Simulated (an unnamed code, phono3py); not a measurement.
The system is AlAs, space group F-43m.

The structure is cubic, space group F-43m (No. 216). The conventional cell has a = 5.629 Å, b = 5.629 Å, c = 5.629 Å, α = 90.00°, β = 90.00°, γ = 90.00°. Al has 4 As at 2.44 Å nearest. Nearest to As lie 4 Al at 2.44 Å. Farther neighbours are not listed.

```yaml
crystal:
  lattice:
    - [0.00000, 2.81444, 2.81444]
    - [2.81444, 0.00000, 2.81444]
    - [2.81444, 2.81444, 0.00000]
  atoms:
    - { symbol: Al, position: [0.00000, 0.00000, 0.00000] }
    - { symbol: As, position: [0.25000, 0.25000, 0.25000] }
```

Computed with the unnamed code: DFT LDA, scalar-relativistic, plane waves, PAW; PAW set soft_1. Settings: cutoff 420 eV, 6×6×6 k-mesh, fixed occupations, search for lower states off, third order supercell 3×3×3, pair cutoff 4.817 Å, distances inside cutoff 3, atoms in the supercell 54, q-mesh of the transport sums 19×19×19, isotopes natural, dipole term asked on, 6×6×6 q-mesh, PAW set soft 1. The conductivities include the coherence part between close branches; the shares for grains, isotopes, branches and paths are of the relaxation-time populations alone. Cubic couplings among atoms farther apart than the pair cutoff are dropped, and neither the cutoff nor the q-mesh was shown to be converged here.

**Question.** Give the U (Cartesian) at 300 K at this level of theory.

The lightest atom, Al, moves most. Mean U (Cartesian) at 300 K: Al1 0.0088, As2 0.0077 Å².

U (Cartesian) at 300 K (Å²), principal values of the symmetric part by kind of site:

| atom | atoms with these values | low | middle | high | mean |
| --- | --- | --- | --- | --- | --- |
| Al1 | 1 | 0.0088 | 0.0088 | 0.0088 | 0.0088 |
| As2 | 1 | 0.0077 | 0.0077 | 0.0077 | 0.0077 |

In full for Al1:

```
0.0088 0.0000 0.0000
0.0000 0.0088 0.0000
0.0000 0.0000 0.0088
```

Measured cost of this study's runs, whether or not they are used above (LDA, AlAs), all on 8 threads of Arm Neoverse V1, shared host:

| program | run | atoms | k-mesh | cutoff | q-mesh | supercell | third-order supercell | dense mesh | runs | wall time |
| --- | --- | --- | --- | --- | --- | --- | --- | --- | --- | --- |
| unnamed code | SCF | 2 | 6×6×6 | 420 eV | – | – | – | – | 1 | 0.4 s |
| unnamed code | cell relaxation | 2 | 8×8×8 | 420 eV | – | – | – | – | 1 | 1.6 s |
| unnamed code | cell relaxation | 2 | 9×9×9 | 420 eV | – | – | – | – | 1 | 1.1 s |
| unnamed code | finite-displacement phonons and thermal conductivity | 2 in the unit cell | 6×6×6 | 420 eV | 6×6×6 | – | 3×3×3 | 19×19×19 | 1 | 57 min |
| phono3py | three-phonon scattering from given force constants | 2 in the unit cell | – | – | – | 6×6×6 | 3×3×3 | 19×19×19 | 8 | 23 to 27 s each |
| phono3py | three-phonon scattering from given force constants (altered settings) | 2 in the unit cell | – | – | – | 6×6×6 | 3×3×3 | 5×5×5 | 1 | 2.1 s |
| phono3py | three-phonon scattering from given force constants (altered settings) | 2 in the unit cell | – | – | – | 6×6×6 | 3×3×3 | 7×7×7 | 1 | 2.2 s |
| phono3py | three-phonon scattering from given force constants (altered settings) | 2 in the unit cell | – | – | – | 6×6×6 | 3×3×3 | 9×9×9 | 1 | 2.5 s |
| phono3py | three-phonon scattering from given force constants | 2 in the unit cell | – | – | – | 6×6×6 | 3×3×3 | 13×13×13 | 1 | 5.1 s |
| phono3py | three-phonon scattering from given force constants | 2 in the unit cell | – | – | – | 6×6×6 | 3×3×3 | 17×17×17 | 1 | 15 s |
| phono3py | three-phonon scattering from given force constants | 2 in the unit cell | – | – | – | 6×6×6 | 3×3×3 | 23×23×23 | 2 | 2.2 to 76 s each |
| phono3py | three-phonon scattering from given force constants (altered settings) | 2 in the unit cell | – | – | – | 6×6×6 | 3×3×3 | 19×19×19 | 2 | 23 s each |

[Logs are printed without paths, hosts, clocks, repeated set-up lines and the standing remarks that a program may print on its own settings, such as how far it seeks lower states.]

[Hosts, paths, dates, database ids (printed as entryN), source tags and the programs' standing remarks are cut or masked in the printed files.]

[A step with changed settings may run another functional than the one named; its input shows which.]
